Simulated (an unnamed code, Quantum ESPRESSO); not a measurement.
**LiCl (P6_3mc): faulty phonon inputs**

What do faulty inputs do to a phonon run on LiCl (P6_3mc)?

Program: Quantum ESPRESSO 7.5. Level of theory: DFT LDA, scalar-relativistic, plane waves, GBRV ultrasoft pseudopotentials. Results are calculated unless marked as measured.

### 1. The structure

It takes space group P6_3mc (No. 186, hexagonal). The conventional cell has a = 3.800 Å, b = 3.800 Å, c = 6.037 Å, α = 90.00°, β = 90.00°, γ = 120.00°. Nearest to Li lie 4 Cl at 2.30 to 2.31 Å. Nearest to Cl lie 4 Li at 2.30 to 2.31 Å. Farther neighbours and most contacts between anions are not listed.

As a file:

```cif
data_structure
_symmetry_space_group_name_H-M 'P6_3mc'
_symmetry_Int_Tables_number 186
_cell_length_a 3.8002
_cell_length_b 3.8002
_cell_length_c 6.0369
_cell_angle_alpha 90.000
_cell_angle_beta 90.000
_cell_angle_gamma 120.000
_cell_volume 75.50
loop_
_atom_site_label
_atom_site_type_symbol
_atom_site_symmetry_multiplicity
_atom_site_Wyckoff_symbol
_atom_site_fract_x
_atom_site_fract_y
_atom_site_fract_z
_atom_site_occupancy
Li1 Li 2 b 0.66667 0.33333 0.87898 1
Cl1 Cl 2 b 0.66667 0.33333 0.49602 1
```

### 2. Self-consistent run for the response

Perturbation theory inherits every error of the wavefunctions, so the threshold is set near the limit of the arithmetic. With a gap, occupations are fixed, which also allows the response to an electric field.

File scf.in:

```
&CONTROL
  calculation = 'scf'
  prefix      = 'x'
  outdir      = './tmp'
  pseudo_dir  = './pseudo'
  tprnfor     = .true.
  tstress     = .true.
/
&SYSTEM
  ibrav       = 0
  nat         = 4
  ntyp        = 2
  ecutwfc     = 45.0
  ecutrho     = 270.0
  occupations = 'fixed'
  nbnd        = 12
/
&ELECTRONS
  conv_thr         = 1.0d-12
  mixing_beta      = 0.7
  electron_maxstep = 100
/
ATOMIC_SPECIES
 Li      6.9400  Li.upf
 Cl     35.4500  Cl.upf
CELL_PARAMETERS angstrom
     3.800186527    0.000000000    0.000000000
    -1.900093261    3.291058073    0.000000000
     0.000000000    0.000000000    6.036912682
ATOMIC_POSITIONS crystal
 Li     0.666666667   0.333333333   0.878982592
 Li     0.333333333   0.666666667   0.378982592
 Cl     0.666666667   0.333333333   0.496018408
 Cl     0.333333333   0.666666667   0.996018408
K_POINTS automatic
 6 6 4 0 0 0
```

Started as:

```console
$ OMP_NUM_THREADS=1 mpirun -n 4 pw.x -nk 4 -in scf.in > scf.out
```

The program printed:

```text
[banners, grids, parts of the stress and lines that vanish by symmetry left out]
Program PWSCF v.7.5
     Message from routine setup:
     using ibrav=0 with symmetry is DISCOURAGED, use correct ibrav instead
[...]
kinetic-energy cutoff     =      45.0000  Ry
     charge density cutoff     =     270.0000  Ry
     scf convergence threshold =      1.0E-12
[...]
Exchange-correlation=  SLA  PZ   NOGX NOGC
                           (   1   1   0   0   0   0   0)
[...]
12 Sym. Ops. (no inversion) found ( 6 have fractional translation)
[...]
number of k points=    21
[...]
End of self-consistent calculation
[...]
highest occupied, lowest unoccupied level (ev):     0.1770    6.0293
!    total energy              =     -95.70972129 Ry
[...]
convergence has been achieved in  11 iterations
[...]
atom    1 type  1   force =     0.00000000    0.00000000   -0.00000252
     atom    2 type  1   force =    -0.00000000   -0.00000000   -0.00000252
     atom    3 type  2   force =    -0.00000000   -0.00000000    0.00000252
     atom    4 type  2   force =     0.00000000   -0.00000000    0.00000252
     Total force =     0.000005     Total SCF correction =     0.000002
[...]
total   stress  (Ry/bohr**3)                   (kbar)     P=        0.01
[...]
XML data file, charge density, pseudopotentials, collected wavefunctions

   JOB DONE.
```

The job ended after 5.5 s (4 MPI ranks of Arm Neoverse V2, shared host).

Numbers from this step:

* volume per atom: 18.88 Å³
* pressure: 0.001 GPa
* gap on the k-mesh: 5.852 eV

The cell stands at 0.001 GPa, close enough for phonons.

### 3. Linear response at Γ

At q = 0 one unit cell holds all displacements; symmetry groups them into irreducible representations that are solved one by one. The response to a field gives ε∞ and the Born charges, which polar modes need.

File ph.in:

```
phonons
&INPUTPH
  prefix = 'x'
  outdir = './tmp'
  fildyn = 'g.dyn'
  tr2_ph = 1.0d-18
  epsil  = .true.
/
0.000000000 0.000000000 0.000000000
```

Started as:

```console
$ OMP_NUM_THREADS=1 mpirun -n 4 ph.x -nk 4 -in ph.in > ph.out
```

The program printed:

```text
[banners, grids, parts of the stress and lines that vanish by symmetry left out]
[banner, memory and clock lines left out]
Program PHONON v.7.5

     ./tmp/x.save/

     IMPORTANT: XC functional enforced from input :
     Exchange-correlation= PZ
                           (   1   1   0   0   0   0   0)
     Any further DFT definition will be discarded
     Please, verify this is what you really want

     G-vector sticks info

     negative rho (up, down):  2.799E-02 0.000E+00
     Reading collected, re-writing distributed wavefunctions in ./tmp/

     Number and degeneracy of irreps per q-point
       N         xq(1)         xq(2)         xq(3)   N irreps
       1   0.000000000   0.000000000   0.000000000       8
        1   1   1   1   2   2   2   2

     Calculation of q =    0.0000000   0.0000000   0.0000000

     phonons

     bravais-lattice index     =            0
     lattice parameter (alat)  =       7.1813  a.u.
     unit-cell volume          =     509.5091 (a.u.)^3
     number of atoms/cell      =            4
     number of atomic types    =            2
     kinetic-energy cut-off    =      45.0000  Ry
     charge density cut-off    =     270.0000  Ry
     convergence threshold     =      1.0E-18
     beta                      =       0.7000
     number of iterations used =            4
     Exchange-correlation= PZ
                           (   1   1   0   0   0   0   0)

     celldm(1)=    7.18131  celldm(2)=    0.00000  celldm(3)=    0.00000
     celldm(4)=    0.00000  celldm(5)=    0.00000  celldm(6)=    0.00000

     crystal axes: (cart. coord. in units of alat)
               a(1) = (  1.0000  0.0000  0.0000 )
               a(2) = ( -0.5000  0.8660  0.0000 )
               a(3) = (  0.0000  0.0000  1.5886 )

     reciprocal axes: (cart. coord. in units 2 pi/alat)
               b(1) = (  1.0000  0.5774 -0.0000 )
               b(2) = (  0.0000  1.1547  0.0000 )
               b(3) = (  0.0000 -0.0000  0.6295 )

     Atoms inside the unit cell:

     Cartesian axes

     site n.  atom      mass           positions (alat units)
        1  Li      6.9400   tau(    1) = (    0.50000    0.28868    1.39634  )
        2  Li      6.9400   tau(    2) = (   -0.00000    0.57735    0.60205  )
        3  Cl     35.4500   tau(    3) = (    0.50000    0.28868    0.78797  )
        4  Cl     35.4500   tau(    4) = (   -0.00000    0.57735    1.58226  )

     Computing dynamical matrix for
                    q = (   0.0000000   0.0000000   0.0000000 )

     13 Sym.Ops. (with q -> -q+G )

     G cutoff =  352.7050  (  38141 G-vectors)     FFT grid: ( 40, 40, 60)
     G cutoff =  235.1367  (  20845 G-vectors)  smooth grid: ( 32, 32, 50)
     number of k points=    21
                       cart. coord. in units 2pi/alat
        k(    1) = (   0.0000000   0.0000000   0.0000000), wk =   0.0138889
        k(    2) = (   0.0000000   0.0000000   0.1573729), wk =   0.0277778
        k(    3) = (   0.0000000   0.0000000  -0.3147459), wk =   0.0138889
        [... further k-points left out ...]

     PseudoPot. # 1 for Li read from file:
     ./pseudo/Li.upf
     Pseudo is Ultrasoft, Zval =  3.0
     Using radial grid of  751 points,  5 beta functions with:
                l(1) =   0
                l(2) =   0
                l(3) =   0
                l(4) =   1
                l(5) =   1
     Q(r) pseudized with 10 coefficients,  rinner =    1.150   1.150   1.150

     PseudoPot. # 2 for Cl read from file:
     ./pseudo/Cl.upf
     Pseudo is Ultrasoft + core correction, Zval =  7.0
     Using radial grid of  909 points,  6 beta functions with:
                l(1) =   0
                l(2) =   0
                l(3) =   1
                l(4) =   1
                l(5) =   2
                l(6) =   2
     Q(r) pseudized with  8 coefficients,  rinner =    1.300   1.300   1.300
                                                       1.300   1.300

     Mode symmetry, C_6v (6mm)  point group:

     Electric field:
     Dielectric constant
     Born effective charges as d Force / d E

     Atomic displacements:
     There are    8 irreducible representations

     Representation     1      1 modes -  To be done

     Representation     2      1 modes -  To be done

     Representation     3      1 modes -  To be done

     Representation     4      1 modes -  To be done

     Representation     5      2 modes -  To be done

     Representation     6      2 modes -  To be done

     Representation     7      2 modes -  To be done

     Representation     8      2 modes -  To be done

     Alpha used in Ewald sum =   2.6000

     negative rho (up, down):  2.799E-02 0.000E+00

     Electric Fields Calculation

      thresh= 1.000E-02 alpha_mix =  0.700 |ddv_scf|^2 =  1.341E-07

      thresh= 3.662E-05 alpha_mix =  0.700 |ddv_scf|^2 =  1.471E-08

      thresh= 1.213E-05 alpha_mix =  0.700 |ddv_scf|^2 =  7.369E-11

      thresh= 8.584E-07 alpha_mix =  0.700 |ddv_scf|^2 =  7.484E-13

      thresh= 8.651E-08 alpha_mix =  0.700 |ddv_scf|^2 =  4.893E-14

      thresh= 2.212E-08 alpha_mix =  0.700 |ddv_scf|^2 =  1.557E-16

      thresh= 1.248E-09 alpha_mix =  0.700 |ddv_scf|^2 =  2.465E-18

      thresh= 1.570E-10 alpha_mix =  0.700 |ddv_scf|^2 =  3.230E-19

     End of electric fields calculation

          Dielectric constant in cartesian axis

          (       2.622353456      -0.000000001       0.000000000 )
          (      -0.000000001       2.622353455      -0.000000000 )
          (       0.000000000       0.000000000       2.661822797 )

          Effective charges (d Force / dE) in cartesian axis without acoustic sum rule applied (asr)

           atom    1  Li    Mean Z*:        0.98843
      Ex  (        0.98077        0.00000        0.00000 )
      Ey  (        0.00000        0.98077        0.00000 )
      Ez  (       -0.00000       -0.00000        1.00376 )
           atom    2  Li    Mean Z*:        0.98843
      Ex  (        0.98077        0.00000        0.00000 )
      Ey  (        0.00000        0.98077       -0.00000 )
      Ez  (        0.00000        0.00000        1.00376 )
           atom    3  Cl    Mean Z*:       -0.99572
      Ex  (       -0.98820        0.00000        0.00000 )
      Ey  (        0.00000       -0.98820       -0.00000 )
      Ez  (        0.00000        0.00000       -1.01077 )
           atom    4  Cl    Mean Z*:       -0.99572
      Ex  (       -0.98820        0.00000       -0.00000 )
      Ey  (        0.00000       -0.98820       -0.00000 )
      Ez  (        0.00000        0.00000       -1.01077 )

          Effective charges Sum: Mean:       -0.01458
             -0.01485        0.00000       -0.00000
              0.00000       -0.01485        0.00000
             -0.00000       -0.00000       -0.01402

          Effective charges (d Force / dE) in cartesian axis with asr applied:
           atom    1  Li    Mean Z*:        0.99208
      E*x (        0.98448       -0.00000        0.00000 )
      E*y (       -0.00000        0.98448        0.00000 )
      E*z (       -0.00000       -0.00000        1.00726 )
           atom    2  Li    Mean Z*:        0.99208
      E*x (        0.98448       -0.00000        0.00000 )
      E*y (       -0.00000        0.98448        0.00000 )
      E*z (        0.00000        0.00000        1.00726 )
           atom    3  Cl    Mean Z*:       -0.99208
      E*x (       -0.98448        0.00000        0.00000 )
      E*y (        0.00000       -0.98448       -0.00000 )
      E*z (        0.00000        0.00000       -1.00726 )
           atom    4  Cl    Mean Z*:       -0.99208
      E*x (       -0.98448        0.00000       -0.00000 )
      E*y (        0.00000       -0.98448        0.00000 )
      E*z (        0.00000       -0.00000       -1.00726 )

     Representation #   1 mode #   1

     Self-consistent Calculation

      thresh= 1.000E-02 alpha_mix =  0.700 |ddv_scf|^2 =  8.763E-07

      thresh= 9.361E-05 alpha_mix =  0.700 |ddv_scf|^2 =  8.112E-08

      thresh= 2.848E-05 alpha_mix =  0.700 |ddv_scf|^2 =  1.020E-09

      thresh= 3.194E-06 alpha_mix =  0.700 |ddv_scf|^2 =  2.516E-12

      thresh= 1.586E-07 alpha_mix =  0.700 |ddv_scf|^2 =  2.396E-14

      thresh= 1.548E-08 alpha_mix =  0.700 |ddv_scf|^2 =  1.819E-15

[...]
End of self-consistent calculation

     Convergence has been achieved

     Representation #   2 mode #   2

     Self-consistent Calculation

[...]
End of self-consistent calculation

     Convergence has been achieved

     Representation #   3 mode #   3

     Self-consistent Calculation

[...]
End of self-consistent calculation

     Convergence has been achieved

     Representation #   4 mode #   4

     Self-consistent Calculation

[...]
End of self-consistent calculation

     Convergence has been achieved

     Representation #   5 modes #   5   6

     Self-consistent Calculation

[...]
End of self-consistent calculation

     Convergence has been achieved

     Representation #   6 modes #   7   8

     Self-consistent Calculation

[...]
End of self-consistent calculation

     Convergence has been achieved

     Representation #   7 modes #   9  10

     Self-consistent Calculation

[...]
End of self-consistent calculation

     Convergence has been achieved

     Representation #   8 modes #  11  12

     Self-consistent Calculation

      thresh= 1.000E-02 alpha_mix =  0.700 |ddv_scf|^2 =  2.951E-07

      thresh= 5.432E-05 alpha_mix =  0.700 |ddv_scf|^2 =  3.302E-08

      thresh= 1.817E-05 alpha_mix =  0.700 |ddv_scf|^2 =  2.858E-10

      thresh= 1.691E-06 alpha_mix =  0.700 |ddv_scf|^2 =  1.484E-12

      thresh= 1.218E-07 alpha_mix =  0.700 |ddv_scf|^2 =  7.910E-15

      thresh= 8.894E-09 alpha_mix =  0.700 |ddv_scf|^2 =  4.561E-17

      thresh= 6.753E-10 alpha_mix =  0.700 |ddv_scf|^2 =  3.000E-19

     End of self-consistent calculation

     Convergence has been achieved

     Number of q in the star =    1
     List of q in the star:
          1   0.000000000   0.000000000   0.000000000

          Dielectric constant in cartesian axis

          (       2.622353456      -0.000000001       0.000000000 )
          (      -0.000000001       2.622353455      -0.000000000 )
          (       0.000000000       0.000000000       2.661822797 )

          Effective charges (d Force / dE) in cartesian axis without acoustic sum rule applied (asr)

           atom    1  Li    Mean Z*:        0.98843
      Ex  (        0.98077        0.00000        0.00000 )
      Ey  (        0.00000        0.98077        0.00000 )
      Ez  (       -0.00000       -0.00000        1.00376 )
           atom    2  Li    Mean Z*:        0.98843
      Ex  (        0.98077        0.00000        0.00000 )
      Ey  (        0.00000        0.98077       -0.00000 )
      Ez  (        0.00000        0.00000        1.00376 )
           atom    3  Cl    Mean Z*:       -0.99572
      Ex  (       -0.98820        0.00000        0.00000 )
      Ey  (        0.00000       -0.98820       -0.00000 )
      Ez  (        0.00000        0.00000       -1.01077 )
           atom    4  Cl    Mean Z*:       -0.99572
      Ex  (       -0.98820        0.00000       -0.00000 )
      Ey  (        0.00000       -0.98820       -0.00000 )
      Ez  (        0.00000        0.00000       -1.01077 )

          Effective charges Sum: Mean:       -0.01458
             -0.01485        0.00000       -0.00000
              0.00000       -0.01485        0.00000
             -0.00000       -0.00000       -0.01402

          Effective charges (d Force / dE) in cartesian axis with asr applied:
           atom    1  Li    Mean Z*:        0.99208
      E*x (        0.98448       -0.00000        0.00000 )
      E*y (       -0.00000        0.98448        0.00000 )
      E*z (       -0.00000       -0.00000        1.00726 )
           atom    2  Li    Mean Z*:        0.99208
      E*x (        0.98448       -0.00000        0.00000 )
      E*y (       -0.00000        0.98448        0.00000 )
      E*z (        0.00000        0.00000        1.00726 )
           atom    3  Cl    Mean Z*:       -0.99208
      E*x (       -0.98448        0.00000        0.00000 )
      E*y (        0.00000       -0.98448       -0.00000 )
      E*z (        0.00000        0.00000       -1.00726 )
           atom    4  Cl    Mean Z*:       -0.99208
      E*x (       -0.98448        0.00000       -0.00000 )
      E*y (        0.00000       -0.98448        0.00000 )
      E*z (        0.00000       -0.00000       -1.00726 )

     Diagonalizing the dynamical matrix

     q = (    0.000000000   0.000000000   0.000000000 )

 **************************************************************************
     freq (    1) =      -0.423207 [THz] =     -14.116656 [cm-1]
     freq (    2) =      -0.418318 [THz] =     -13.953583 [cm-1]
     freq (    3) =      -0.418318 [THz] =     -13.953583 [cm-1]
     freq (    4) =       2.064139 [THz] =      68.852272 [cm-1]
     freq (    5) =       2.064139 [THz] =      68.852272 [cm-1]
     freq (    6) =       5.727303 [THz] =     191.042259 [cm-1]
     freq (    7) =      10.173728 [THz] =     339.359024 [cm-1]
     freq (    8) =      10.784058 [THz] =     359.717453 [cm-1]
     freq (    9) =      10.784058 [THz] =     359.717453 [cm-1]
     freq (   10) =      10.884500 [THz] =     363.067838 [cm-1]
     freq (   11) =      10.884500 [THz] =     363.067839 [cm-1]
     freq (   12) =      11.726615 [THz] =     391.157777 [cm-1]
 **************************************************************************

     Mode symmetry, C_6v (6mm)  point group:

     freq (   1-   1) =        -14.1  [cm-1]   --> A_1             I+R
     freq (   2-   3) =        -14.0  [cm-1]   --> E_1             I+R
     freq (   4-   5) =         68.9  [cm-1]   --> E_2             R
     freq (   6-   6) =        191.0  [cm-1]   --> B_1
     freq (   7-   7) =        339.4  [cm-1]   --> A_1             I+R
     freq (   8-   9) =        359.7  [cm-1]   --> E_2             R
     freq (  10-  11) =        363.1  [cm-1]   --> E_1             I+R
     freq (  12-  12) =        391.2  [cm-1]   --> B_1
```

Run time: 2.4 min. Hardware: 4 MPI ranks.

Numbers from this step:

* miss of the charge sum rule: 0.01486 e
* largest acoustic frequency at the zone centre before the sum rule: -14.12 cm⁻¹
* highest optical zone-centre mode (no LO-TO term): 391.2 cm⁻¹
* lowest optical zone-centre mode: 68.85 cm⁻¹
* mean high-frequency dielectric constant: 2.636
* largest Born charge in size (third of the trace): 0.9957 e

Optical modes; normalised displacements of the dynamical-matrix file. Modes at Γ, with each element's share of the kinetic energy:

| mode | frequency (cm⁻¹) | symmetry | Li % | Cl % |
| --- | --- | --- | --- | --- |
| 1 | 68.9 | E2 | 16 | 84 |
| 2 | 68.9 | E2 | 16 | 84 |
| 3 | 191.0 | B1 | 2 | 98 |
| 4 | 339.4 | A1 | 83 | 17 |
| 5 | 359.7 | E2 | 84 | 16 |
| 6 | 359.7 | E2 | 84 | 16 |
| 7 | 363.1 | E1 | 83 | 17 |
| 8 | 363.1 | E1 | 83 | 17 |
| 9 | 391.2 | B1 | 98 | 2 |

Displacements in mode 1 (68.9 cm⁻¹), the largest set to 1:
```
Li1  0.55  0.98  0.00
Li2 -0.55 -0.98  0.00
Cl3 -0.57 -1.00  0.00
Cl4  0.57  1.00  0.00
```

Displacements in mode 7 (363.1 cm⁻¹), the largest set to 1:
```
Li1 -0.57 -1.00  0.00
Li2 -0.57 -1.00  0.00
Cl3  0.11  0.20  0.00
Cl4  0.11  0.20  0.00
```

Born charge (rows field, columns displacement), before the sum rule (e), principal values of the symmetric part by kind of site:

| atom | atoms with these values | low | middle | high | mean |
| --- | --- | --- | --- | --- | --- |
| Li1 | 2 | 0.98 | 0.98 | 1.00 | 0.99 |
| Cl3 | 2 | -1.01 | -0.99 | -0.99 | -1.00 |

In full for Cl3:

```
-0.99  0.00  0.00
 0.00 -0.99  0.00
 0.00  0.00 -1.01
```

High-frequency dielectric tensor:

```
2.62 0.00 0.00
0.00 2.62 0.00
0.00 0.00 2.66
```

The acoustic modes at Γ come out as far as 14.1 cm⁻¹ from zero, where they should vanish, a sizeable error of basis and grid; the Born charges miss their sum rule by 0.015 e, which is good.

[end of part 1 of 2]

[Host names and launcher messages were left out of these logs when they were recorded.]

[Logs are printed without paths, hosts, clocks, repeated set-up lines and the standing remarks that a program may print on its own settings, such as how far it seeks lower states.]

[Hosts, paths, dates, database ids (printed as entryN), source tags and the programs' standing remarks are cut or masked in the printed files.]
